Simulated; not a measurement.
# La (P6_3/mmc) as a conductor: channels at the Fermi level, part 2 of 2

Is La (P6_3/mmc) a good ballistic conductor along one low-index direction?

unnamed code; plane-wave DFT, PBE, fully relativistic PAW files, spin-orbit coupling; ballistic transport by layer matching (Landauer), zero bias.

So far. Step 2 (Ground state): The pressure of -0.086 GPa shows that this functional would shrink the cell, by an amount that the stiffness sets; the lattice is kept as given.

### 3. Current along the normal of (001) (continued)

Spin spinor, k parallel (0, 0); listed up to 1.482 Å⁻¹. Im kz of the slowest decaying states against energy, zero at the Fermi level:

| energy (eV) | decay 1 (Å⁻¹) | decay 2 (Å⁻¹) | decay 3 (Å⁻¹) | decay 4 (Å⁻¹) |
| --- | --- | --- | --- | --- |
| -0.270 | 0.226 | 0.265 | 0.680 | 0.695 |
| -0.234 | 0.223 | 0.262 | 0.674 | 0.690 |
| -0.198 | 0.219 | 0.258 | 0.669 | 0.684 |
| -0.162 | 0.216 | 0.254 | 0.663 | 0.679 |
| -0.126 | 0.213 | 0.250 | 0.658 | 0.673 |
| -0.090 | 0.210 | 0.244 | 0.652 | 0.668 |
| -0.054 | 0.207 | 0.238 | 0.646 | 0.662 |
| -0.018 | 0.204 | 0.231 | 0.640 | 0.657 |
| 0.018 | 0.202 | 0.223 | 0.634 | 0.651 |
| 0.054 | 0.201 | 0.212 | 0.628 | 0.645 |
| 0.090 | 0.200 | 0.622 | 0.639 | 0.660 |
| 0.126 | 0.194 | 0.616 | 0.633 | 0.652 |
| 0.162 | 0.187 | 0.609 | 0.627 | 0.644 |
| 0.198 | 0.179 | 0.603 | 0.621 | 0.635 |
| 0.234 | 0.170 | 0.596 | 0.614 | 0.627 |
| 0.270 | 0.161 | 0.589 | 0.608 | 0.618 |

Slowest decay crystal 0 over k1 and k2. At -0.0180 eV from the Fermi level (the log's summary may quote the solved energy on the other side of it), spin spinor.

Ten even steps from '0' (0.000) to '9' (0.204):
```
0000010100000000000000
0000000000000000311300
0002100000120000300030
0001210000121000010010
2100110202011001201010
2000000000000000020330
0100020000000200010000
0000000035530000000000
0000020057775002000000
0001100057997500011000
0002210037999730012200
0000110005799750001100
0000000200577750020000
0000000000035530000000
0000010002000000020001
2033020000000000000000
2010102100110202011001
0010010000121000012100
0030003000021000001200
0003113000000000000000
0000000000000001010000
0000022000000000220000
```
Columns: k1 (b1) from -0.5 to 0.455; rows upwards: k2 (b2) from -0.5 to 0.455.

The program's largest error estimate for it is 11 %, from the k-mesh.

By hand: G/A = G0 N/A = 7.748×10⁻⁵ S × 0.8998 / 12.31×10⁻²⁰ m² = 0.566×10¹⁵ S/m², with N the thermal mean of the channels per spin.

### 4. Current along the normal of (001), with changed settings

A repeat with a deliberate mistake in the input, to see how the program answers it.

This step: plane-wave DFT, PBE, fully relativistic PAW files, spin-orbit coupling; ballistic transport by layer matching (Landauer), zero bias; changed: output.transmission.de = 0.2, output.transmission.e_range = [-2, 2], scf.max_iter = 50.

Input file input.yaml:

```yaml
crystal:
  lattice:
    - [3.77, 0.0, 0.0]
    - [-1.885, 3.2649157723, 0.0]
    - [0.0, 0.0, 12.159]
  atoms:
    - { symbol: La, position: [0.0, 0.0, 0.0] }
    - { symbol: La, position: [0.3333333333, 0.6666666667, 0.25] }
    - { symbol: La, position: [0.0, 0.0, 0.5] }
    - { symbol: La, position: [0.6666666667, 0.3333333333, 0.75] }
hamiltonian:
  xc: pbe
  pseudopotentials: { kind: paw_fr }
scf:
  occupations: { method: fermi_dirac, width: 0.1 }
  max_iter: 50
magnetization:
  noncollinear: true
  spin_orbit: true
kpoints:
  mp_grid: { grid: [12, 12, 4] }
output:
  transmission: { leads: [[0, 0]], kmesh: [22, 22], e_range: [-2, 2], de: 0.2 }
```

The run is started by

```
> dft run input.yaml --threads 4 --pin off --max-ram 8192MiB --backend cpu --events-out ev --progress --plain --runs-dir out
```

Numbers of over 12 decimals in the logs are rounded to 6 here.

The program printed:

```text
[...]
Crystal: 4 atoms, lattice volume = 149.662 Å³
Basis set: ecut = 420 eV, 2933 PW (Γ)
Bands: 54, of which v1, the nominal top of the filled ones, is band 44 counted from 1 (43 counted from 0)
Symmetry: 24 space group operations + 24 with time reversal
[...]
k-points: 57 of 576
Projection manifold: j_resolved (fully-relativistic pseudo-atomic orbitals)
[...]
SCF iter   1: F=—  HF=-25022.067781 eV  |F-HF|=—  |Δ(HF+E_count)|=         —  Δρ=2.12e-2  dr2=7.70e-1  dr2_m=0.00e0 (ungated)  ethr=3.10e-3  |M|=0.00e0 ∫|m|=0.00e0 μB  |m|>n=0.0e0 m-floor=0.0e0 τ_xc=0.0e0  β_m=0.30  ⟨swp⟩=5.3  Hψ=10142  notcnv=0
[...]
SCF iter   7: F=-25021.748772 eV  HF=-25021.748772 eV  |F-HF|=1.79e-8  |Δ(HF+E_count)|=   9.93e-7  Δρ=4.29e-6  dr2=4.22e-8  dr2_m=0.00e0 (ungated)  ethr=2.27e-10  |M|=0.00e0 ∫|m|=0.00e0 μB  |m|>n=0.0e0 m-floor=0.0e0 τ_xc=0.0e0  ⟨swp⟩=9.5  Hψ=8282  notcnv=0
SCF 1 converged in 7 iterations: F = -25021.748772 eV  dr2 = 4.22e-8
[...]
transmission: 102 of 884 steps passed
transmission: 187 of 884 steps passed
[...]
transmission: 884 of 884 steps passed
SCF converged after 7 iterations
Magnetization: |M| = 0.0000 μB,  M = (+0.0000, +0.0000, +0.0000) μB
Absolute magnetization: 0.0000 μB (∫|m|)
  site 0: m = (+0.0000, +0.0000, +0.0000) μB, |m| = 0.0000 μB  (R = 1.54 Å)
  site 1: m = (+0.0000, +0.0000, +0.0000) μB, |m| = 0.0000 μB  (R = 1.54 Å)
  site 2: m = (+0.0000, +0.0000, +0.0000) μB, |m| = 0.0000 μB  (R = 1.54 Å)
  site 3: m = (+0.0000, +0.0000, +0.0000) μB, |m| = 0.0000 μB  (R = 1.54 Å)
Free energy (F): -25021.748772 eV
[...]
Internal energy: -25021.530101 eV  (E = F + TS)
E sigma→0 (E₀):  -25021.639437 eV
Entropy (-TS):   -0.218672 eV (-54.668 meV/atom)
Fermi energy:    10.939716 eV
[...]
--- Band table (eV; the first three rows and the last of 57) ---
  k-point 0: bands = [... 40 lower, 11.4307, 11.4307, 11.5536, 11.5536, 12.1377, 12.1377, 12.1689, 12.1689, ... 6 higher]
  k-point 1: bands = [... 40 lower, 11.5037, 11.5037, 11.7706, 11.7706, 11.9706, 11.9706, 12.1565, 12.1565, ... 6 higher]
  k-point 2: bands = [... 40 lower, 11.7194, 11.7194, 11.7194, 11.7194, 12.1311, 12.1311, 12.1311, 12.1311, ... 6 higher]
  k-point 56: bands = [... 40 lower, 10.8442, 10.8442, 10.8725, 10.8725, 10.9532, 10.9532, 11.0054, 11.0054, ... 6 higher]
--- Transmission ---
  basis      : 109 plane waves across, 17 finite elements along
  points     : 52, standing for a mesh of 22 x 22
[...]
crystal 0  : La4, at the sites [0, 0], period 12.1590 Å: whole cells are its period
[...]
channels       : 2.045455e0 of both spins
    conductance    : none, the energies end too early or step too widely for 300 K: set another output.transmission.e_range or a lower de, or, where they end at an eighth of basis.ecutwfc, a higher one
    slowest decay  : 0.0248 /Å at (0.3182, 0.0455)
```

Elapsed: 4.8 min, on 4 threads of Intel Xeon 6975P-C (Granite Rapids), shared host; peak memory 1.5 GiB; 14 min of CPU time.

Residual by cycle:

cycle, log10 residual and a bar from the least value:
```
        1       -0.1 ##############################
        2       -0.4 #############################
        3       -2.5 ####################
        4       -2.9 ###################
        5       -4.5 ############
        6       -5.5 ########
        7       -7.4
```

The run finished. A setting was moved off its sound value on purpose, so it serves as a test and not as the result.

The fault put into the input: an energy step too wide for a conductance (output.transmission.de = 0.2 and output.transmission.e_range = [-2, 2]).

### 5. Summary of results

| Item | Value |
| --- | --- |
| Sharvin conductance along the normal of (001) | 5.7e14 S/m² |

What this shows: La (P6_3/mmc) conducts ballistically at 0.57×10¹⁵ S/m² along the one direction obtained, below copper's free-electron value, G0 k_F²/4π = 1.14×10¹⁵ S/m² for k_F = 1.36 Å⁻¹. One direction alone gave a result, so the anisotropy and an average ρλ aren't obtained. A ballistic conductance counts channels; it says nothing of how often electrons scatter. The program's error estimate for the conductance, leads' steps apart, is near 11 %.

[Logs are printed without paths, hosts, clocks, repeated set-up lines and the standing remarks that a program may print on its own settings, such as how far it seeks lower states.]

[Hosts, paths, dates, database ids (printed as entryN), source tags and the programs' standing remarks are cut or masked in the printed files.]
